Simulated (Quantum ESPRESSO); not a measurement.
# Angle-resolved view of monolayer H-MoS2, strain +3 %

Aim: the bands that angle-resolved photoemission would see on monolayer H-MoS2, strain +3 %, and the vacuum level.

Program: Quantum ESPRESSO 7.5. Level of theory: DFT, PBEsol, plane waves, ultrasoft GBRV pseudopotentials, scalar-relativistic. Results are calculated unless marked as measured.

The database entry behind the starting cell differs from later determinations by our own check (about 0.3 % long), so it need not match the best structure at ambient conditions.

### 1. Starting point

It takes space group P6_3/mmc (No. 194, hexagonal). The conventional cell has a = 3.169 Å, b = 3.169 Å, c = 12.324 Å, α = 90.00°, β = 90.00°, γ = 120.00°. Nearest to Mo lie 6 S at 2.41 Å. S has 3 Mo at 2.41 Å nearest. Farther neighbours and most contacts between anions are not listed.

Coordinates:

```cif
data_structure
_symmetry_space_group_name_H-M 'P 1'
_symmetry_Int_Tables_number 1
_cell_length_a 3.1690
_cell_length_b 3.1690
_cell_length_c 12.3240
_cell_angle_alpha 90.000
_cell_angle_beta 90.000
_cell_angle_gamma 120.000
_cell_volume 107.18
loop_
_atom_site_label
_atom_site_type_symbol
_atom_site_fract_x
_atom_site_fract_y
_atom_site_fract_z
_atom_site_occupancy
Mo1 Mo 0.66667 0.33333 0.75000 1
Mo2 Mo 0.33333 0.66667 0.25000 1
S3 S 0.66667 0.33333 0.37700 1
S4 S 0.33333 0.66667 0.87700 1
S5 S 0.66667 0.33333 0.12300 1
S6 S 0.33333 0.66667 0.62300 1
```

### 2. Projected DOS and spectra

projwfc.x splits the states by atom and shell, which the spectra need, since each shell has its own cross section.

File projwfc.in:

```
&projwfc
  prefix = 'pes'
  outdir = './tmp'
  filpdos = 'pes'
  ngauss = 0
  degauss = 0.00735
  DeltaE = 0.05
  Emin = -18.74
  Emax = 23.26
/
```

Launch:

```bash
$ OMP_NUM_THREADS=1 mpirun -n 4 projwfc.x -nk 4 -in projwfc.in > projwfc.out
```

The log of the run:

```text
Program PROJWFC v.7.5 starts

     This program is part of the open-source Quantum ESPRESSO suite
     for quantum simulation of materials; please cite
         "P. Giannozzi et al., J. Phys.:Condens. Matter 21 395502 (2009);
         "P. Giannozzi et al., J. Phys.:Condens. Matter 29 465901 (2017);
         "P. Giannozzi et al., J. Chem. Phys. 152 154105 (2020);
          URL
     in publications or presentations arising from this work. More details at

     Parallel version (MPI & OpenMP), running on       4 processor cores
     Number of MPI processes:                 4
     Threads/MPI process:                     1

     MPI processes distributed on     1 nodes
     K-points division:     npool     =       4
     46149 MiB available memory on the printing compute node when the environment starts

     ./tmp/pes.save/

     IMPORTANT: XC functional enforced from input :
     Exchange-correlation= PBESOL
                           (   1   4  10   8   0   0   0)
     Any further DFT definition will be discarded
     Please, verify this is what you really want

     G-vector sticks info
     --------------------
     sticks:   dense  smooth     PW     G-vecs:    dense   smooth      PW
     Sum         499     397    121                34659    24645    4289

     Using Slab Decomposition

     negative rho (up, down):  2.589E-04 0.000E+00

     Gaussian broadening (read from input): ngauss,degauss=   0    0.007350

     Calling projwave ....
     Subspace diagonalization in iterative solution of the eigenvalue problem:
     a serial algorithm will be used

  Problem Sizes
  natomwfc =           42
  nbnd     =           38
  nkstot   =           57
  npwx     =         3132
  nkb      =          108

     Atomic states used for projection
     (read from pseudopotential files):

     state #   1: atom   1 (Mo ), wfc  1 (l=0 m= 1)
     state #   2: atom   1 (Mo ), wfc  2 (l=1 m= 1)
     state #   3: atom   1 (Mo ), wfc  2 (l=1 m= 2)
     state #   4: atom   1 (Mo ), wfc  2 (l=1 m= 3)
     state #   5: atom   1 (Mo ), wfc  3 (l=2 m= 1)
     state #   6: atom   1 (Mo ), wfc  3 (l=2 m= 2)
     state #   7: atom   1 (Mo ), wfc  3 (l=2 m= 3)
     state #   8: atom   1 (Mo ), wfc  3 (l=2 m= 4)
     state #   9: atom   1 (Mo ), wfc  3 (l=2 m= 5)
     state #  10: atom   1 (Mo ), wfc  4 (l=0 m= 1)
     state #  11: atom   1 (Mo ), wfc  5 (l=1 m= 1)
     state #  12: atom   1 (Mo ), wfc  5 (l=1 m= 2)
     state #  13: atom   1 (Mo ), wfc  5 (l=1 m= 3)
     state #  14: atom   2 (Mo ), wfc  1 (l=0 m= 1)
     state #  15: atom   2 (Mo ), wfc  2 (l=1 m= 1)
     state #  16: atom   2 (Mo ), wfc  2 (l=1 m= 2)
     state #  17: atom   2 (Mo ), wfc  2 (l=1 m= 3)
     state #  18: atom   2 (Mo ), wfc  3 (l=2 m= 1)
     state #  19: atom   2 (Mo ), wfc  3 (l=2 m= 2)
     state #  20: atom   2 (Mo ), wfc  3 (l=2 m= 3)
     state #  21: atom   2 (Mo ), wfc  3 (l=2 m= 4)
     state #  22: atom   2 (Mo ), wfc  3 (l=2 m= 5)
     state #  23: atom   2 (Mo ), wfc  4 (l=0 m= 1)
     state #  24: atom   2 (Mo ), wfc  5 (l=1 m= 1)
     state #  25: atom   2 (Mo ), wfc  5 (l=1 m= 2)
     state #  26: atom   2 (Mo ), wfc  5 (l=1 m= 3)
     state #  27: atom   3 (S  ), wfc  1 (l=0 m= 1)
     state #  28: atom   3 (S  ), wfc  2 (l=1 m= 1)
     state #  29: atom   3 (S  ), wfc  2 (l=1 m= 2)
     state #  30: atom   3 (S  ), wfc  2 (l=1 m= 3)
     state #  31: atom   4 (S  ), wfc  1 (l=0 m= 1)
     state #  32: atom   4 (S  ), wfc  2 (l=1 m= 1)
     state #  33: atom   4 (S  ), wfc  2 (l=1 m= 2)
     state #  34: atom   4 (S  ), wfc  2 (l=1 m= 3)
     state #  35: atom   5 (S  ), wfc  1 (l=0 m= 1)
     state #  36: atom   5 (S  ), wfc  2 (l=1 m= 1)
     state #  37: atom   5 (S  ), wfc  2 (l=1 m= 2)
     state #  38: atom   5 (S  ), wfc  2 (l=1 m= 3)
     state #  39: atom   6 (S  ), wfc  1 (l=0 m= 1)
     state #  40: atom   6 (S  ), wfc  2 (l=1 m= 1)
     state #  41: atom   6 (S  ), wfc  2 (l=1 m= 2)
     state #  42: atom   6 (S  ), wfc  2 (l=1 m= 3)

 k =   0.0000000000  0.0000000000  0.0000000000
==== e(   1) =   -50.54959 eV ====
     psi = 0.481*[#   1]+0.481*[#  14]+0.006*[#  10]+0.006*[#  23]+0.005*[#  28]
          +0.005*[#  32]+0.005*[#  36]+0.005*[#  40]
    |psi|^2 = 1.000
==== e(   2) =   -50.54957 eV ====
     psi = 0.482*[#   1]+0.482*[#  14]+0.007*[#  10]+0.007*[#  23]+0.004*[#  28]
          +0.004*[#  32]+0.004*[#  36]+0.004*[#  40]
    |psi|^2 = 1.000
==== e(   3) =   -24.72479 eV ====
     psi = 0.487*[#   2]+0.487*[#  15]+0.004*[#  11]+0.004*[#  24]+0.002*[#  27]
          +0.002*[#  28]+0.002*[#  31]+0.002*[#  32]+0.002*[#  35]+0.002*[#  36]
          +0.002*[#  39]+0.002*[#  40]
    |psi|^2 = 1.000
==== e(   4) =   -24.72468 eV ====
     psi = 0.487*[#   2]+0.487*[#  15]+0.005*[#  11]+0.005*[#  24]+0.002*[#  27]
          +0.002*[#  28]+0.002*[#  31]+0.002*[#  32]+0.002*[#  35]+0.002*[#  36]
          +0.002*[#  39]+0.002*[#  40]
    |psi|^2 = 1.000
==== e(   5) =   -24.49529 eV ====
     psi = 0.243*[#   3]+0.243*[#   4]+0.243*[#  16]+0.243*[#  17]+0.006*[#  12]
          +0.006*[#  13]+0.006*[#  25]+0.006*[#  26]
    |psi|^2 = 1.000
==== e(   6) =   -24.49529 eV ====
     psi = 0.243*[#   3]+0.243*[#   4]+0.243*[#  16]+0.243*[#  17]+0.006*[#  12]
          +0.006*[#  13]+0.006*[#  25]+0.006*[#  26]
    |psi|^2 = 1.000
==== e(   7) =   -24.49526 eV ====
     psi = 0.243*[#   3]+0.243*[#   4]+0.243*[#  16]+0.243*[#  17]+0.006*[#  12]
          +0.006*[#  13]+0.006*[#  25]+0.006*[#  26]
    |psi|^2 = 1.000
==== e(   8) =   -24.49526 eV ====
     psi = 0.243*[#   3]+0.243*[#   4]+0.243*[#  16]+0.243*[#  17]+0.006*[#  12]
          +0.006*[#  13]+0.006*[#  25]+0.006*[#  26]
    |psi|^2 = 1.000
==== e(   9) =    -4.05343 eV ====
     psi = 0.206*[#  10]+0.206*[#  23]+0.141*[#  27]+0.141*[#  31]+0.141*[#  35]
          +0.141*[#  39]+0.008*[#   1]+0.008*[#  14]+0.001*[#   5]+0.001*[#  18]

    |psi|^2 = 0.999
==== e(  10) =    -3.77935 eV ====
     psi = 0.194*[#  10]+0.194*[#  23]+0.142*[#  27]+0.142*[#  31]+0.142*[#  35]
          +0.142*[#  39]+0.009*[#   1]+0.009*[#  14]+0.007*[#  28]+0.007*[#  32]
          +0.007*[#  36]+0.007*[#  40]
    |psi|^2 = 0.999
==== e(  11) =    -2.83008 eV ====
     psi = 0.230*[#  11]+0.230*[#  24]+0.130*[#  27]+0.130*[#  31]+0.130*[#  35]
          +0.130*[#  39]+0.009*[#   2]+0.009*[#  15]
    |psi|^2 = 0.999
==== e(  12) =    -2.37740 eV ====
     psi = 0.198*[#  11]+0.198*[#  24]+0.146*[#  27]+0.146*[#  31]+0.146*[#  35]
          +0.146*[#  39]+0.009*[#   2]+0.009*[#  15]
    |psi|^2 = 0.999
==== e(  13) =     3.98810 eV ====
     psi = 0.162*[#  28]+0.162*[#  32]+0.162*[#  36]+0.162*[#  40]+0.119*[#   5]
          +0.119*[#  18]+0.019*[#  10]+0.019*[#  23]+0.012*[#  27]+0.012*[#  31]
[...]
+0.052*[#  30]+0.052*[#  33]+0.052*[#  34]+0.052*[#  37]+0.052*[#  38]
          +0.052*[#  41]+0.052*[#  42]
[...]
+0.069*[#  40]+0.002*[#  10]+0.002*[#  23]
[...]
+0.004*[#  15]+0.002*[#  27]+0.002*[#  31]+0.002*[#  35]+0.002*[#  39]

[...]
+0.003*[#  10]+0.003*[#  23]+0.001*[#   1]+0.001*[#  14]
[...]
+0.070*[#  41]+0.070*[#  42]
[...]
+0.070*[#  41]+0.070*[#  42]
[...]
+0.071*[#  41]+0.071*[#  42]
[...]
+0.071*[#  41]+0.071*[#  42]
[...]
+0.004*[#  26]
[...]
+0.004*[#  26]
[...]
+0.004*[#  26]
[...]
+0.004*[#  26]
[...]
+0.080*[#  39]
[...]
k =   0.0000000000  0.0000000000  0.0642851347
[...]
+0.005*[#  32]+0.005*[#  36]+0.005*[#  40]
[...]
+0.005*[#  32]+0.005*[#  36]+0.005*[#  40]
[...]
+0.006*[#  13]+0.006*[#  25]+0.006*[#  26]
[...]
+0.006*[#  13]+0.006*[#  25]+0.006*[#  26]
[...]
+0.006*[#  13]+0.006*[#  25]+0.006*[#  26]
[...]
+0.006*[#  13]+0.006*[#  25]+0.006*[#  26]
[...]
+0.002*[#  28]+0.002*[#  32]+0.002*[#  36]+0.002*[#  40]
[...]
+0.006*[#  28]+0.006*[#  32]+0.006*[#  36]+0.006*[#  40]
[...]
+0.001*[#  24]
[...]
+0.002*[#  24]
[...]
+0.001*[#  23]
[...]
+0.002*[#  11]+0.002*[#  24]+0.001*[#   2]+0.001*[#  15]
[...]
+0.002*[#  10]+0.002*[#  23]+0.001*[#   1]+0.001*[#  14]
[...]
+0.002*[#  22]
[...]
+0.002*[#  22]
[...]
+0.004*[#  26]
[...]
+0.004*[#  26]
[...]
k =   0.0000000000  0.0000000000 -0.1285702694
[...]
+0.005*[#  32]+0.005*[#  36]+0.005*[#  40]
[...]
+0.004*[#  28]+0.004*[#  32]+0.004*[#  36]+0.004*[#  40]
[...]
+0.004*[#  28]+0.004*[#  32]+0.004*[#  36]+0.004*[#  40]
[...]
+0.003*[#  24]
[...]
+0.003*[#  24]
[...]
+0.002*[#  23]
[...]
+0.002*[#  23]
[...]
k =   0.0000000000  0.0962250449  0.0000000000
[...]
+0.009*[#   1]+0.009*[#  14]+0.001*[#   5]+0.001*[#  18]
[...]
+0.003*[#  35]+0.003*[#  39]+0.002*[#   2]+0.002*[#  15]
[...]
+0.002*[#   8]+0.002*[#   9]+0.002*[#  21]+0.002*[#  22]
[...]
+0.004*[#  31]+0.004*[#  35]+0.004*[#  39]+0.003*[#  24]
[...]
+0.002*[#  13]+0.002*[#  23]+0.002*[#  25]+0.002*[#  26]
[...]
+0.004*[#  37]+0.004*[#  38]+0.004*[#  41]+0.004*[#  42]
[...]
+0.004*[#  37]+0.004*[#  38]+0.004*[#  41]+0.004*[#  42]
[...]
k =   0.0000000000  0.0962250449  0.0642851347
[...]
k =   0.0000000000  0.0962250449 -0.1285702694
[...]
k =   0.0000000000  0.1924500897  0.0000000000
[...]
+0.001*[#  39]+0.001*[#  10]+0.001*[#  23]
[...]
+0.002*[#  13]+0.002*[#  25]+0.002*[#  26]
[...]
k =   0.0000000000  0.1924500897  0.0642851347
[...]
+0.005*[#  13]+0.005*[#  25]+0.005*[#  26]
[...]
+0.005*[#  13]+0.005*[#  25]+0.005*[#  26]
[...]
+0.002*[#  27]+0.002*[#  31]+0.002*[#  35]+0.002*[#  39]
[...]
+0.001*[#   6]+0.001*[#   7]+0.001*[#  19]+0.001*[#  20]
[...]
+0.001*[#  15]
[...]
+0.002*[#  13]+0.002*[#  25]+0.002*[#  26]
[...]
+0.010*[#  19]+0.010*[#  20]+0.010*[
[... cut ...]
[...]
+0.001*[#  18]
[...]
+0.001*[#  18]
[...]
+0.002*[#  20]
[...]
+0.002*[#  20]
[...]
k =   0.2500000000  0.5292377467  0.0000000000
[...]
+0.001*[#  26]
[...]
+0.001*[#  26]
[...]
psi = 0.245*[#   3]+0.245*[#   4]+0.245*[#  16]+0.245*[#  17]
[...]
+0.003*[#  16]+0.003*[#  17]
[...]
+0.001*[#  28]+0.001*[#  32]+0.001*[#  36]+0.001*[#  40]
[...]
+0.002*[#  31]+0.002*[#  35]+0.002*[#  39]
[...]
+0.001*[#  31]+0.001*[#  35]+0.001*[#  39]
[...]
+0.002*[#  16]+0.002*[#  17]
[...]
+0.001*[#  16]+0.001*[#  17]
[...]
+0.003*[#  35]+0.003*[#  39]+0.002*[#   2]+0.002*[#  15]
[...]
+0.002*[#   5]+0.002*[#  18]
[...]
+0.002*[#  16]+0.002*[#  17]
[...]
+0.022*[#  35]+0.022*[#  39]
[...]
+0.015*[#  35]+0.015*[#  39]+0.002*[#   2]+0.002*[#  15]
[...]
+0.003*[#  28]+0.003*[#  32]+0.003*[#  36]+0.003*[#  40]
[...]
+0.002*[#  28]+0.002*[#  32]+0.002*[#  36]+0.002*[#  40]
[...]
|psi|^2 = 0.982
==== e(  28) =    12.22617 eV ====
     psi = 0.340*[#   5]+0.340*[#  18]+0.028*[#   8]+0.028*[#   9]+0.028*[#  21]
[...]
+0.001*[#  12]+0.001*[#  13]+0.001*[#  25]+0.001*[#  26]
    |psi|^2 = 0.984
==== e(  29) =    12.82362 eV ====
     psi = 0.120*[#   6]+0.120*[#   7]+0.120*[#  19]+0.120*[#  20]+0.048*[#  29]
[...]
+0.048*[#  41]+0.048*[#  42]
    |psi|^2 = 0.872
==== e(  30) =    13.39002 eV ====
     psi = 0.164*[#   8]+0.164*[#   9]+0.164*[#  21]+0.164*[#  22]+0.054*[#  28]
[...]
+0.001*[#  38]+0.001*[#  41]+0.001*[#  42]
    |psi|^2 = 0.957
==== e(  31) =    13.61242 eV ====
     psi = 0.164*[#   8]+0.164*[#   9]+0.164*[#  21]+0.164*[#  22]+0.063*[#  28]
[...]
+0.002*[#  42]
    |psi|^2 = 0.975
==== e(  32) =    13.80424 eV ====
     psi = 0.126*[#   6]+0.126*[#   7]+0.126*[#  19]+0.126*[#  20]+0.052*[#  29]
[...]
+0.002*[#  40]+0.001*[#  27]+0.001*[#  31]+0.001*[#  35]+0.001*[#  39]
          +0.001*[#  11]+0.001*[#  24]
    |psi|^2 = 0.937
==== e(  33) =    14.71250 eV ====
     psi = 0.138*[#   6]+0.138*[#   7]+0.138*[#  19]+0.138*[#  20]+0.072*[#  28]
          +0.072*[#  32]+0.072*[#  36]+0.072*[#  40]+0.025*[#  27]+0.025*[#  31]
          +0.025*[#  35]+0.025*[#  39]+0.003*[#  29]+0.003*[#  30]+0.003*[#  33]
          +0.003*[#  34]+0.003*[#  37]+0.003*[#  38]+0.003*[#  41]+0.003*[#  42]

    |psi|^2 = 0.961
==== e(  34) =    15.24919 eV ====
     psi = 0.133*[#   6]+0.133*[#   7]+0.133*[#  19]+0.133*[#  20]+0.085*[#  28]
          +0.085*[#  32]+0.085*[#  36]+0.085*[#  40]+0.021*[#  27]+0.021*[#  31]
          +0.021*[#  35]+0.021*[#  39]+0.004*[#  29]+0.004*[#  30]+0.004*[#  33]
          +0.004*[#  34]+0.004*[#  37]+0.004*[#  38]+0.004*[#  41]+0.004*[#  42]

    |psi|^2 = 0.987
==== e(  35) =    16.82751 eV ====
     psi = 0.054*[#  12]+0.054*[#  13]+0.054*[#  25]+0.054*[#  26]+0.037*[#  10]
          +0.037*[#  23]+0.017*[#   8]+0.017*[#   9]+0.017*[#  21]+0.017*[#  22]
          +0.006*[#  29]+0.0
```

Elapsed: 1.9 s, on 4 MPI ranks of Arm Neoverse V1, shared host; 7.9 s of CPU time.

This step gave:

```
zero of energy                                 : valence-band maximum
gap from the DOS mesh                          : 0.845 eV
share of occupied states in no projected shell : 0.0072 of the occupied states in the window
```

The spectra weight each projected shell by its atomic cross section (Dirac–Hartree–Slater) and angular factor, for unpolarised light with the analyser at 54.7° from the beam. Broadening, on top of any smearing of the DOS itself: a Gaussian of 0.2 eV and a Lorentzian of 0.05 eV plus 0.05 times the binding energy (full widths). Curves are cut 10 eV under the photon energy, above any shell that the free atom's threshold puts out of reach, or at the lower edge of the window: 11.2 eV at 21.2 eV, 16.7 eV at 60 eV, 16.7 eV at 1486.7 eV, 16.7 eV at 2150 eV and 16.7 eV at 9251.7 eV. Dipole terms alone, which is rough above 3 keV; no background, satellites or final-state effects.

Share of each shell in the spectrum's area (%), by photon energy:

| shell | 21.2 eV | 60 eV | 1486.7 eV | 2150 eV | 9251.7 eV |
| --- | --- | --- | --- | --- | --- |
| Mo 5s | 0.0 | 0.3 | 1.0 | 1.4 | 5.4 |
| Mo 5p | 0.2 | 0.2 | 1.0 | 1.3 | 2.2 |
| Mo 4d | 72.8 | 35.9 | 44.2 | 39.7 | 15.7 |
| S 3s | 0.0 | 18.4 | 32.0 | 38.6 | 67.9 |
| S 3p | 27.0 | 45.2 | 21.8 | 19.0 | 8.8 |

Cross sections used, in Mb an electron:

| shell | 21.2 eV | 60 eV | 1486.7 eV | 2150 eV | 9251.7 eV |
| --- | --- | --- | --- | --- | --- |
| Mo 5s | 0.022 | 0.023 | 2.2e-4 | 1.1e-4 | 5.6e-6 |
| Mo 5p | 0.086 | 0.0054 | 7.5e-5 | 3.5e-5 | 8.0e-7 |
| Mo 4d | 5.0 | 0.24 | 8.4e-4 | 2.7e-4 | 1.5e-6 |
| S 3s | - | 0.19 | 9.8e-4 | 4.3e-4 | 1.0e-5 |
| S 3p | 1.1 | 0.18 | 2.5e-4 | 8.0e-5 | 5.0e-7 |

[end of part 1 of 5]

[Logs are printed without paths, hosts, clocks, repeated set-up lines and the standing remarks that a program may print on its own settings, such as how far it seeks lower states.]

[Hosts, paths, dates, database ids (printed as entryN), source tags and the programs' standing remarks are cut or masked in the printed files.]

[Maps of the electrostatic potential energy from the unnamed code leave out the sawtooth potential of an applied field or a dipole correction, so their vacuum need not be flat; work functions include it.]
